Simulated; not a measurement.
# Trilayer GeS: surface electronic structure, part 3 of 3

How far below the vacuum do the levels of trilayer GeS lie, and where along the normal do they sit?

DFT, LDA, plane-wave PAW, default files, scalar-relativistic.

So far: Starting point; The crystal that the slab is cut from; Relaxation; Bands by layer.

## (4) Bands by layer (continued)

Sums over each group's atoms; left-over states aren't shared out by site. Site centres, by row:

```csv
group,element,shell,occupied states,centre of occupied part (eV),centre up to the window's top (eV)
layer 1,Ge,4s,1.823,-6.619,-6.284
layer 1,Ge,4p,1.955,-4.495,-1.421
layer 1,Ge,3d,9.999,-24.3,-24.3
layer 1,S,3s,1.729,-11.64,-10.54
layer 1,S,3p,4.417,-3.326,-2.8
layer 2,S,3s,1.719,-11.83,-10.66
layer 2,S,3p,4.388,-3.674,-3.036
layer 2,Ge,4s,1.761,-6.792,-6.161
layer 2,Ge,4p,2.042,-5.163,-2.238
layer 2,Ge,3d,9.999,-24.4,-24.4
layer 3,Ge,4s,1.75,-6.826,-6.15
layer 3,Ge,4p,2.051,-5.2,-2.434
layer 3,Ge,3d,9.999,-24.4,-24.4
layer 3,S,3s,1.723,-11.72,-10.67
layer 3,S,3p,4.401,-3.536,-2.93
middle,S,3s,1.723,-11.72,-10.67
middle,S,3p,4.401,-3.536,-2.93
middle,Ge,4s,1.75,-6.826,-6.15
middle,Ge,4p,2.051,-5.2,-2.434
middle,Ge,3d,9.999,-24.4,-24.4
other layers,Ge,4s,3.585,-6.704,-6.223
other layers,Ge,4p,3.997,-4.836,-1.821
other layers,Ge,3d,20,-24.35,-24.35
other layers,S,3s,3.448,-11.73,-10.6
other layers,S,3p,8.805,-3.499,-2.918
```

Window up to 3.3 eV. Shell moments, by row:

```csv
element,shell,occupied states an atom,centre of occupied part (eV),rms width of occupied part (eV),centre up to the window's top (eV),rms width up to the window's top (eV)
Ge,4s,1.778,-6.744,3.861,-6.199,4.321
Ge,4p,2.016,-4.96,4.078,-2.018,4.846
Ge,3d,9.999,-24.37,0.4755,-24.37,0.5047
S,3s,1.724,-11.73,3.071,-10.62,4.806
S,3p,4.402,-3.511,2.511,-2.922,2.99
```

The spectra weight each projected shell by its atomic cross section (Dirac–Hartree–Slater) and angular factor, for unpolarised light with the analyser at 54.7° from the beam. Broadening, on top of any smearing of the DOS itself: a Gaussian of 0.45 eV and a Lorentzian of 0.05 eV plus 0.05 times the binding energy (full widths), Fermi edge at 20 K. Each atom is damped by exp[−depth/(λ cos θ)], θ = 0° from the normal, λ from the universal curve. Curves are cut 10 eV under the photon energy, above any shell that the free atom's threshold puts out of reach, or at the lower edge of the window: 11.2 eV at 21.2 eV, 26.3 eV at 40.8 eV, 26.3 eV at 1486.7 eV, 26.3 eV at 2150 eV and 26.3 eV at 9251.7 eV. Dipole terms alone, which is rough above 3 keV; no background, satellites or final-state effects.

Share of each shell in the spectrum's area (%), by photon energy:

```csv
shell,21.2 eV,40.8 eV,1486.7 eV,2150 eV,9251.7 eV
Ge 4s,0.1,4.9,5.7,9.2,40.9
Ge 4p,20.8,4.5,3.1,4.2,6.7
Ge 3d,0.0,57.4,79.2,71.2,23.6
S 3s,0.0,12.4,7.2,10.3,25.7
S 3p,79.1,20.8,4.8,5.0,3.3
```

Cross sections used, in Mb an electron:

```csv
shell,21.2 eV,40.8 eV,1486.7 eV,2150 eV,9251.7 eV
Ge 4s,0.0022,0.078,7.4e-4,3.7e-4,1.6e-5
Ge 4p,0.73,0.064,3.6e-4,1.5e-4,2.3e-6
Ge 3d,-,0.17,0.0019,5.3e-4,1.7e-6
S 3s,-,0.21,9.8e-4,4.3e-4,1.0e-5
S 3p,1.1,0.14,2.5e-4,8.0e-5,5.0e-7
```

Regions along c: top from 17.7 to 24.2 Å, middle from 11.6 to 16.5 Å. The top region's edge passes close to a layer, so the weights are only a guide.

States with weight above 0.08 nearest the zero at X of the zone, within the window kept, -7.3 to 3.6 eV (levels that the program groups as degenerate share a row):

```csv
E (eV),"weight, total","weight, top","weight, middle"
-2.52,2.00,0.50,0.73
-2.18,2.00,0.68,0.38
-1.73,2.00,0.22,1.08
-1.36,2.00,0.40,0.82
-1.14,2.00,0.84,0.13
1.61,2.00,0.48,0.63
1.69,2.00,0.41,0.89
1.92,2.00,0.62,0.50
2.43,2.00,0.61,0.54
2.72,2.00,0.50,0.45
```

States with weight above 0.08 nearest the zero at Γ of the zone, within the window kept, -7.3 to 3.6 eV (levels that the program groups as degenerate share a row):

```csv
E (eV),"weight, total","weight, top","weight, middle"
-2.22,1.00,0.22,0.51
-2.00,1.00,0.33,0.15
-1.96,1.00,0.21,0.48
-1.80,1.00,0.38,0.04
-1.55,1.00,0.22,0.43
-1.04,1.00,0.27,0.29
-0.83,1.00,0.19,0.47
-0.27,1.00,0.29,0.17
-0.03,1.00,0.17,0.43
1.67,1.00,0.31,0.26
```

States with weight above 0.08 nearest the zero at Y of the zone, within the window kept, -7.3 to 3.6 eV (levels that the program groups as degenerate share a row):

```csv
E (eV),"weight, total","weight, top","weight, middle"
-2.75,2.00,0.29,1.00
-2.23,2.00,0.84,0.21
-2.21,2.00,0.47,0.79
-1.69,2.00,0.51,0.69
-0.94,2.00,0.38,0.97
-0.58,2.00,0.74,0.21
-0.10,2.00,0.41,0.94
1.41,2.00,0.32,0.92
2.13,2.00,0.86,0.05
2.34,2.00,0.22,0.96
```

States with weight above 0.08 nearest the zero at S of the zone, within the window kept, -7.3 to 3.6 eV (levels that the program groups as degenerate share a row):

```csv
E (eV),"weight, total","weight, top","weight, middle"
-4.76,2.00,0.61,0.46
-4.19,2.00,0.66,0.28
-3.92,2.00,0.55,0.80
-3.53,2.00,0.52,0.71
-1.95,2.00,0.52,0.62
-1.23,2.00,0.57,0.41
-1.11,2.00,0.36,0.99
3.12,2.00,0.52,0.52
3.23,2.00,0.39,1.00
3.47,2.00,0.58,0.60
```

The largest force component on a free atom is 0.106 eV/Å. The relaxation held a dispersion term that this run leaves out, so the two needn't agree; the term doesn't enter the levels.

## (5) Outcome

- ionisation potential: 5.17 eV
- electron affinity (Kohn–Sham): 3.91 eV

What this shows: The valence top of trilayer GeS lies 5.17 eV below the vacuum and the lowest empty level 3.91 eV. The gap on the path is indirect, from a point between X and Γ to a point between Γ and Y. The scalar-relativistic gap is 0.22 eV wider than in the crystal as given, the usual direction, since the bands that disperse along the stacking narrow in few sheets; relaxation of the sheet may add to it. At 21.2 eV the valence spectrum has its highest listed peaks within 10.8 eV at 0.9 eV (S 3p), 2.3 eV (S 3p) and 3.7 eV (S 3p). At 1486.7 eV the valence spectrum has its highest listed peaks within 13 eV at 0.9 eV (mixed, S 3p leading), 2.2 eV (S 3p), 3.7 eV (mixed, S 3p leading), 7.9 eV (Ge 4s) and 12.7 eV (S 3s), and the deeper Ge 3d line at 24.4 eV is higher still (without the spin–orbit splitting that a measurement shows). The shell named is the one with most of the intensity, cross sections included, not always the one with most states there. In the main run, from 1486.7 eV towards hard X-rays the Ge 4s share grows by 35 points, as its cross section falls more slowly with photon energy than those of the shells it gains on. The in-plane lattice is the parent's, not this functional's own, and band edges are sensitive to such strain. Where the k-mesh misses a band edge that the path finds, ionisation potential and affinity are moved to the path's edges (step: bands). Semilocal functionals put filled localised shells such as Ge 3d too near the top of the filled states. The affinity uses the Kohn–Sham gap, which is too small, so the true affinity is lower and the true ionisation potential usually higher.

Run times and hardware (GeS, cutoff 420 eV), all on 4 threads of Arm Neoverse V2, shared host:

| run | level | atoms | k-mesh | dense mesh | wall time |
| --- | --- | --- | --- | --- | --- |
| SCF and DOS | LDA | 8 | 4×8×6 | 4×12×10 | 19 s |
| relaxation of atoms | LDA+D3(BJ) | 12 | 6×6×1 | – | 66 s |
| SCF, states at listed k-points and DOS | LDA | 12 | 8×6×1 | – | 60 s |

[Logs are printed without paths, hosts, clocks, repeated set-up lines and the standing remarks that a program may print on its own settings, such as how far it seeks lower states.]

[Hosts, paths, dates, database ids (printed as entryN), source tags and the programs' standing remarks are cut or masked in the printed files.]

[Maps of the electrostatic potential energy from the program leave out the sawtooth potential of an applied field or a dipole correction, so their vacuum need not be flat; work functions include it.]
